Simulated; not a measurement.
# The substitutional impurity S_Br in KBr (Fm-3m) at charge −1

How does the lattice of KBr (Fm-3m) respond to S_Br at charge −1, and which states lie at the filling edge? The model is a cell of 64 host atoms with 1 Br taken out and 1 S put in.

Main program and level: unnamed code; plane-wave PAW DFT, PBE; relaxation and single points of a defect supercell at fixed charge in a uniform background.

## Step 1: The structure

The cell holds 64 atoms: 32 K, 31 Br and 1 S. Its edges and angles: a = 13.402 Å, b = 13.402 Å, c = 13.402 Å, α = 90.0°, β = 90.0°, γ = 90.0°. It derives from KBr (space group Fm-3m). Nearest the centre at fractional (0.250, 0.500, 0.500): S31 at 0.00 Å, K27 at 3.35 Å, K28 at 3.35 Å, K25 at 3.35 Å, K19 at 3.35 Å, K12 at 3.35 Å, K57 at 3.35 Å, Br32 at 4.74 Å. The cell carries charge −1.

As a file:

```xyz
64
Lattice="13.4017 0.0000 0.0000 0.0000 13.4017 0.0000 0.0000 0.0000 13.4017" Properties=species:S:1:pos:R:3 pbc="T T T"
K     0.0000    0.0000    0.0000
K     0.0000    3.3504    3.3504
K     3.3504    0.0000    3.3504
K     3.3504    3.3504    0.0000
Br    0.0000    0.0000    3.3504
Br    0.0000    3.3504    0.0000
Br    3.3504    0.0000    0.0000
Br    3.3504    3.3504    3.3504
K     0.0000    0.0000    6.7009
K     0.0000    3.3504   10.0513
K     3.3504    0.0000   10.0513
K     3.3504    3.3504    6.7009
Br    0.0000    0.0000   10.0513
Br    0.0000    3.3504    6.7009
Br    3.3504    0.0000    6.7009
Br    3.3504    3.3504   10.0513
K     0.0000    6.7009    0.0000
K     0.0000   10.0513    3.3504
K     3.3504    6.7009    3.3504
K     3.3504   10.0513    0.0000
Br    0.0000    6.7009    3.3504
Br    0.0000   10.0513    0.0000
Br    3.3504    6.7009    0.0000
Br    3.3504   10.0513    3.3504
K     0.0000    6.7009    6.7009
K     0.0000   10.0513   10.0513
K     3.3504    6.7009   10.0513
K     3.3504   10.0513    6.7009
Br    0.0000    6.7009   10.0513
Br    0.0000   10.0513    6.7009
S     3.3504    6.7009    6.7009
Br    3.3504   10.0513   10.0513
K     6.7009    0.0000    0.0000
K     6.7009    3.3504    3.3504
K    10.0513    0.0000    3.3504
K    10.0513    3.3504    0.0000
Br    6.7009    0.0000    3.3504
Br    6.7009    3.3504    0.0000
Br   10.0513    0.0000    0.0000
Br   10.0513    3.3504    3.3504
K     6.7009    0.0000    6.7009
K     6.7009    3.3504   10.0513
K    10.0513    0.0000   10.0513
K    10.0513    3.3504    6.7009
Br    6.7009    0.0000   10.0513
Br    6.7009    3.3504    6.7009
Br   10.0513    0.0000    6.7009
Br   10.0513    3.3504   10.0513
K     6.7009    6.7009    0.0000
K     6.7009   10.0513    3.3504
K    10.0513    6.7009    3.3504
K    10.0513   10.0513    0.0000
Br    6.7009    6.7009    3.3504
Br    6.7009   10.0513    0.0000
Br   10.0513    6.7009    0.0000
Br   10.0513   10.0513    3.3504
K     6.7009    6.7009    6.7009
K     6.7009   10.0513   10.0513
K    10.0513    6.7009   10.0513
K    10.0513   10.0513    6.7009
Br    6.7009    6.7009   10.0513
Br    6.7009   10.0513    6.7009
Br   10.0513    6.7009    6.7009
Br   10.0513   10.0513   10.0513
```

Known beforehand: the electronic dielectric constant, 2.50, and the static one, 5.66, from a response run on this crystal (DFPT, PBE) at that run's own cell.

The cell's shortest repeat is 13.4 Å.

## Step 2: Relaxation, PBE

Random displacements of about 0.03 Å break the site symmetry at the start, so that the relaxation can reach a distorted minimum if there is one. Forces are taken at the zone centre alone. The cell holds 1 electron more than the neutral one, with a uniform background that keeps it neutral on the whole.

File qm1.relax_smeared/input.yaml:

```yaml
crystal:
  lattice:
    - [6.70085131, 0.0, 0.0]
    - [0.0, 6.70085131, 0.0]
    - [0.0, 0.0, 6.70085131]
  atoms:
    - { symbol: K, position: [0.0, 0.0, 0.0] }
    - { symbol: K, position: [0.0, 0.5, 0.5] }
    - { symbol: K, position: [0.5, 0.0, 0.5] }
    - { symbol: K, position: [0.5, 0.5, 0.0] }
    - { symbol: Br, position: [0.0, 0.0, 0.5] }
    - { symbol: Br, position: [0.0, 0.5, 0.0] }
    - { symbol: Br, position: [0.5, 0.0, 0.0] }
    - { symbol: Br, position: [0.5, 0.5, 0.5] }
  supercell: [2, 2, 2]
  defects: [{ substitution: { at: 30, symbol: S } }]
total_charge: -1
basis:
  ecutwfc: 420
  xc_grid: 2
hamiltonian:
  xc: pbe
  pseudopotentials: { kind: paw, paw: { folder: soft_1 } }
kpoints:
  mp_grid: { grid: [1, 1, 1] }
scf:
  occupations: { method: fermi_dirac, width: 0.01 }
  max_iter: 60
output:
  forces: true
  charged_corrections: { epsilon: 2.5, static_epsilon: 5.66 }
relax:
  f_tol: 0.008
  max_steps: 80
  random_displacement: { amplitude: 0.03, seed: 5 }
checkpoint:
  write: "../qm1.relax_smeared.run"
  compress: false
  write_wavefunctions: true
  write_every: 100000
```

Run with:

```bash
$ dft run input.yaml --threads 4 --pin off --max-ram 7536MiB --backend cpu --events-out ev --progress --plain --runs-dir out
```

Numbers of over 12 decimals in the logs are rounded to 6 here.

The program printed:

```text
[... repeated set-up lines and file paths are left out, and long positions are rounded to six places ...]
Engine: dft, aarch64-unknown-linux-gnu
Pseudopotentials: kind: paw
Pseudopotential: K, paw, valence charge 9, recommended cutoff 420 eV (normal), soft_1/K.paw
Pseudopotential: Br, paw, valence charge 7, recommended cutoff 420 eV (normal), soft_1/Br.paw
Pseudopotential: S, paw, valence charge 6, recommended cutoff 420 eV (normal), soft_1/S.paw
Functional definition: PBE
  parameter kappa = 0.804
  parameter beta = 0.066725
  exchange = pbe_x(kappa = kappa, mu = beta*pi^2/3)
  correlation = pbe_c(beta = beta)
Crystal: 64 atoms, lattice volume = 2407.021 Å³
Basis set: ecut = 420 eV, 47089 PW (Γ), exchange–correlation on 180×180×180 points (8 copies of the dense FFT grid, shifted against one another)
Bands: 320, of which v1, the nominal top of the filled ones, is band 256 counted from 1 (255 counted from 0)
Symmetry: 1 space group operations
k-points: 1
Non-local potential: K, projectors of the file, l = 0: 3, l = 1: 2, l = 2: 2
Non-local potential: Br, projectors of the file, l = 0: 2, l = 1: 2, l = 2: 2
Non-local potential: S, projectors of the file, l = 0: 2, l = 1: 2, l = 2: 1
PAW form: soft (Blöchl's): semilocal exchange-correlation on the pseudo side does not see the compensation charge
PAW one-centre angular grid: K, 110 points (default); XC on 64 Gauss nodes
PAW one-centre angular grid: Br, 110 points (default); XC on 64 Gauss nodes
PAW one-centre angular grid: S, 110 points (default); XC on 64 Gauss nodes
Initial density: superposition of atomic densities (chi_scale 0.1, normalization cell, long waves kept (reshape's long-wave potential 0.13 eV rms))
Initial wavefunctions: pseudopotential atomic-orbital guess
Functional: x = pbe(κ = 0.804, μ = 0.219515), c = pbe(β = 0.066725)
SCF iter   1: F=—  HF=-136519.685689 eV  |F-HF|=—  |Δ(HF+E_count)|=         —  Δρ=3.44e-2  dr2=5.35e1  ethr=3.10e-3  ⟨swp⟩=7.0  Hψ=1319  notcnv=0  defer=8
preconditioner: auto → Resta (q_TF=auto, 2.108 Å⁻¹)  ε∞=2.3  [insulator: Δε(μ)=3.146 eV  Ē_g=13.799 eV  σ=0.010 eV  W_gap=1.00  n_scr=388 (ndim 8)  ℏωp=16.0 eV  f_vac=0.000  D(μ)=0.00/eV (n_scr^D=0)  ε∞_Penn≈2.3]
SCF iter   2: F=—  HF=-136499.574005 eV  |F-HF|=—  |Δ(HF+E_count)|=    2.01e1  Δρ=1.09e-2  dr2=6.60e0  ethr=3.10e-3  ⟨swp⟩=3.0  Hψ=635  notcnv=0  defer=58
SCF iter   3: F=—  HF=-136497.188634 eV  |F-HF|=—  |Δ(HF+E_count)|=    2.39e0  Δρ=4.43e-3  dr2=7.50e-1  ethr=1.29e-3  ⟨swp⟩=2.0  Hψ=567  notcnv=0  defer=58
SCF iter   4: F=—  HF=-136497.256113 eV  |F-HF|=—  |Δ(HF+E_count)|=   6.75e-2  Δρ=1.23e-3  dr2=7.39e-2  ethr=1.47e-4  ⟨swp⟩=3.0  Hψ=478  notcnv=0  defer=58
SCF iter   5: F=—  HF=-136497.270808 eV  |F-HF|=—  |Δ(HF+E_count)|=   1.47e-2  Δρ=4.30e-4  dr2=7.69e-3  ethr=1.44e-5  ⟨swp⟩=3.0  Hψ=480  notcnv=0  defer=58
SCF iter   6: F=—  HF=-136497.277071 eV  |F-HF|=—  |Δ(HF+E_count)|=   6.26e-3  Δρ=1.78e-4  dr2=1.16e-3  ethr=1.50e-6  ⟨swp⟩=3.0  Hψ=495  notcnv=0  defer=58
SCF iter   7: F=—  HF=-136497.278355 eV  |F-HF|=—  |Δ(HF+E_count)|=   1.28e-3  Δρ=3.85e-5  dr2=5.23e-5  ethr=2.27e-7  ⟨swp⟩=3.0  Hψ=589  notcnv=0  defer=58
SCF iter   8: F=—  HF=-136497.278455 eV  |F-HF|=—  |Δ(HF+E_count)|=   1.00e-4  Δρ=1.13e-5  dr2=4.79e-6  ethr=1.02e-8  ⟨swp⟩=2.0  Hψ=438  notcnv=0  defer=58
SCF iter   9: F=-136497.278461 eV  HF=-136497.278461 eV  |F-HF|=4.28e-7  |Δ(HF+E_count)|=   5.55e-6  Δρ=1.91e-6  dr2=1.03e-7  ethr=3.13e-10  ⟨swp⟩=4.0  Hψ=978  notcnv=0
SCF 1 converged in 9 iterations: F = -136497.278461 eV  dr2 = 1.03e-7
  greatest PAW one-centre occupation: 0.987 electrons in one spin orbital (limit 2), on the K atom at site 56 (counted from 0), in its partial waves of l = 0
relax step   1: F+E_penalty+E_count = -136497.27846109 eV  Δ(F+E_penalty+E_count) = +0.000e0 eV  max|allowed force component| = 5.828e-1 eV/Å  Δτ_max = 0.0000 Å  (9 SCF iters, dr2 threshold 1.60e-6 eV, accepted)
[... the SCF cycles and remarks between the steps are left out from here to the last step ...]
relax step   2: F+E_penalty+E_count = -136497.84045728 eV  Δ(F+E_penalty+E_count) = -5.620e-1 eV  max|allowed force component| = 2.048e-1 eV/Å  Δτ_max = 0.1857 Å  (6 SCF iters, dr2 threshold 2.12e-5 eV, accepted)
relax step   3: F+E_penalty+E_count = -136497.89219213 eV  Δ(F+E_penalty+E_count) = -5.173e-2 eV  max|allowed force component| = 8.294e-2 eV/Å  Δτ_max = 0.0583 Å  (6 SCF iters, dr2 threshold 2.62e-6 eV, accepted)
relax step   4: F+E_penalty+E_count = -136497.90148367 eV  Δ(F+E_penalty+E_count) = -9.292e-3 eV  max|allowed force component| = 3.096e-3 eV/Å  Δτ_max = 0.0360 Å  (5 SCF iters, dr2 threshold 8.49e-7 eV, accepted)
iter 1 solved again at ethr=1.73e-10 eV; its pass at ethr=3.10e-3 eV (dr2=8.88e-7 eV) is discarded
SCF iter   1: F=—  HF=-136497.901542 eV  |F-HF|=—  |Δ(HF+E_count)|=         —  Δρ=6.20e-6  dr2=9.69e-7  ethr=1.73e-10  ⟨swp⟩=2.0  Hψ=984  notcnv=0  defer=57
SCF iter   2: F=—  HF=-136497.901483 eV  |F-HF|=—  |Δ(HF+E_count)|=   5.90e-5  Δρ=4.69e-6  dr2=5.75e-7  ethr=1.73e-10  ⟨swp⟩=3.0  Hψ=614  notcnv=0  defer=57
SCF iter   3: F=—  HF=-136497.901483 eV  |F-HF|=—  |Δ(HF+E_count)|=   5.90e-7  Δρ=3.02e-6  dr2=2.28e-7  ethr=1.12e-10  ⟨swp⟩=2.0  Hψ=338  notcnv=0  defer=57
SCF iter   4: F=-136497.901484 eV  HF=-136497.901484 eV  |F-HF|=3.03e-8  |Δ(HF+E_count)|=   4.88e-7  Δρ=9.55e-7  dr2=1.76e-8  ethr=1.25e-11  ⟨swp⟩=2.0  Hψ=1067  notcnv=0
SCF 5 converged in 4 iterations: F = -136497.901484 eV  dr2 = 1.76e-8
relax step   5: F+E_penalty+E_count = -136497.90148384 eV  Δ(F+E_penalty+E_count) = -1.718e-7 eV  max|allowed force component| = 3.146e-3 eV/Å  Δτ_max = 0.0000 Å  (4 SCF iters, accepted)
NSCF: frozen V_eff on 1 k-points
the search or the solves at the SCF's close seem to have found levels that the self-consistency loop had missed (the run counts 2). By its estimate they hold under 1e-12 electrons; where the run keeps them, the occupations were computed again with them
SCF converged after 4 iterations
Free energy (F): -136497.901484 eV
Harris-Foulkes:  -136497.901484 eV  (|F-HF|=3.03e-8)
Internal energy: -136497.901484 eV  (E = F + TS)
E sigma→0 (E₀):  -136497.901484 eV
Fermi energy:    4.008439 eV
--- Per-component energies (eV) ---
  E_band       = -4429.873185
  E_kinetic    = 12366.939491
  E_local      = -26813.407333  (includes V_loc(G=0)·N_el)
  E_nonlocal   = 2029.969827
  E_hartree    = 8940.470511
  E_xc         = -10558.685320
  E_vxc        = -8789.607893  (∫ρ·V_xc dr)
  E_paw        = -97355.093676  (= ΣΔE_a)
  E_vpaw       = -1104.708049  (= ΣTr[D̂ρ^β])
  E_aug_tail   = -0.000188  (compensation charges beyond the density's cutoff)
  E_ewald      = -25108.094797
  E_smearing   = -0.000000  (= −TS)
  E_closure    = -0.000000  (closes the sum)
  E_deformation_potential = -8.951036  (in the stress; not in F)
  Σ components = -136497.901484   (vs F -136497.901484, Δ=0.00e0)
--- Forces (eV/Å), atoms counted from 1 ---
  atom   1  K     -0.00100449     0.00026507     0.00014137
  atom   2  K      0.00083872     0.00084287     0.00081566
  [... 9 atoms left out ...]
  atom  12  K     -0.00009187     0.00269701    -0.00034010
  [... 6 atoms left out ...]
  atom  19  K      0.00014110    -0.00005131     0.00184856
  [... 5 atoms left out ...]
  atom  25  K      0.00303687    -0.00008558    -0.00000242
  [... 1 atom left out ...]
  atom  27  K      0.00010289     0.00024036    -0.00314609
  atom  28  K      0.00001718    -0.00281805    -0.00021966
  [... 1 atom left out ...]
  atom  30  Br     0.00259466    -0.00261407    -0.00017307
  atom  31  S     -0.00120487    -0.00022614     0.00257471
  atom  32  Br    -0.00012529    -0.00286169    -0.00266052
  [... 20 atoms left out ...]
  atom  53  Br    -0.00225020    -0.00000067     0.00217341
  [... 3 atoms left out ...]
  atom  57  K     -0.00249554    -0.00004965    -0.00042595
  [... 7 atoms left out ...]
  max |Σ_I F_I| component: 1.25e-5 eV/Å
--- Charged-cell corrections in eV (Makov–Payne, q = -1.000 e, ε = 5.660) ---
  F (periodic)     = -136497.901484  (uncorrected; the corrections below are reported, never added to it)
  E_corr1          = +0.269309  (monopole, q²α_M/2εL)
  F Makov-Payne    = -136497.632175  (F + E_corr1; no measured alignment; for a localised charge, not one spread in a band: unchecked)
  no potential alignment in this run, which stands beside a crystal: run the host's input off dft write-host-input, and read the two finished runs by dft place-levels (neither reads a slab, a wire or a sheet, whose cell leaves a vacuum)
--- Band table (eV) ---
  k-point 0: bands = ["-27.2534", "-27.2520", "-27.2520", "-27.2519", [... 312 left out ...] "8.3662", "8.3663", "8.7731", "8.7767"]
--- Relaxed structure (5 steps of the walk, 5 accepted, 0 SCFs on fresh bases) ---
  F+E_penalty+E_count = -136497.90148384 eV   max|allowed force component| = 3.146e-3 eV/Å
  atoms:
    - { symbol: K, position: [0.001020, 1.4404809355607353e-5, -0.000253] }
    - { symbol: K, position: [0.001329, 0.251289, 0.250991] }
    [... 9 atoms left out ...]
    - { symbol: K, position: [0.250100, 0.269542, 0.499715] }
    [... 6 atoms left out ...]
    - { symbol: K, position: [0.250072, 0.500021, 0.269261] }
    [... 5 atoms left out ...]
    - { symbol: K, position: [0.019600, 0.500042, 0.499763] }
    [... 1 atom left out ...]
    - { symbol: K, position: [0.250065, 0.500016, 0.730225] }
    - { symbol: K, position: [0.250105, 0.730528, 0.499781] }
    [... 1 atom left out ...]
    - { symbol: Br, position: [-0.003364, 0.753511, 0.499814] }
    - { symbol: S, position: [0.250122, 0.500037, 0.499685] }
    - { symbol: Br, position: [0.250087, 0.753504, 0.753246] }
    [... 20 atoms left out ...]
    - { symbol: Br, position: [0.503536, 0.500013, 0.246351] }
    [... 3 atoms left out ...]
    - { symbol: K, position: [0.480588, 0.500018, 0.499805] }
    [... 7 atoms left out ...]
```

Elapsed: 63 s, on 4 threads of Arm Neoverse V2, shared host; peak memory 2.4 GiB; 4.1 min of CPU time.

Step by step:

```
step  energy less that of the first step (eV)  largest force component (eV/Å)
   1                                   0.0000                          0.5828
   2                                  -0.5620                          0.2048
   3                                  -0.6137                          0.0829
   4                                  -0.6230                          0.0031
   5                                  -0.6230                          0.0031
```

The atoms that moved most (Å, from the sites as typed, ahead of the random displacement, the mean shift of all atoms taken out):

```
atom      dx      dy      dz  length
 K27   0.000   0.000  -0.262   0.262
 K12   0.000   0.262  -0.001   0.262
 K25   0.262   0.000   0.000   0.262
 K57  -0.261   0.000   0.000   0.261
 K28   0.000  -0.261   0.000   0.261
 K19   0.000   0.000   0.261   0.261
 Br8   0.000  -0.046  -0.048   0.067
Br32   0.000   0.047   0.047   0.066
```

The largest force component ends at 0.0031 eV/Å, within the tolerance of 0.008 eV/Å. The energy fell by 0.62 eV, counted from the randomly displaced start.

Neighbours of S31 at the end:

```
atom  distance (Å)
 K19         3.088
 K57         3.089
 K28         3.089
 K12         3.089
 K25         3.089
 K27         3.090
Br53         4.802
Br24         4.803
Br62         4.803
Br21         4.804
Br46         4.804
Br16         4.804
 Br8         4.804
Br61         4.804
Br14         4.804
Br30         4.804
```

(Continued in part 2 of 2.)

[Logs are printed without paths, hosts, clocks, repeated set-up lines and the standing remarks that a program may print on its own settings, such as how far it seeks lower states.]

[Hosts, paths, dates, database ids (printed as entryN), source tags and the programs' standing remarks are cut or masked in the printed files.]

[A defect's name tells the site on which it was built; relaxed atoms can leave that site.]

[For some hosts the program warned that the k-mesh of the response run may be too coarse for force constants and the static dielectric constant; such warnings are not shown here.]
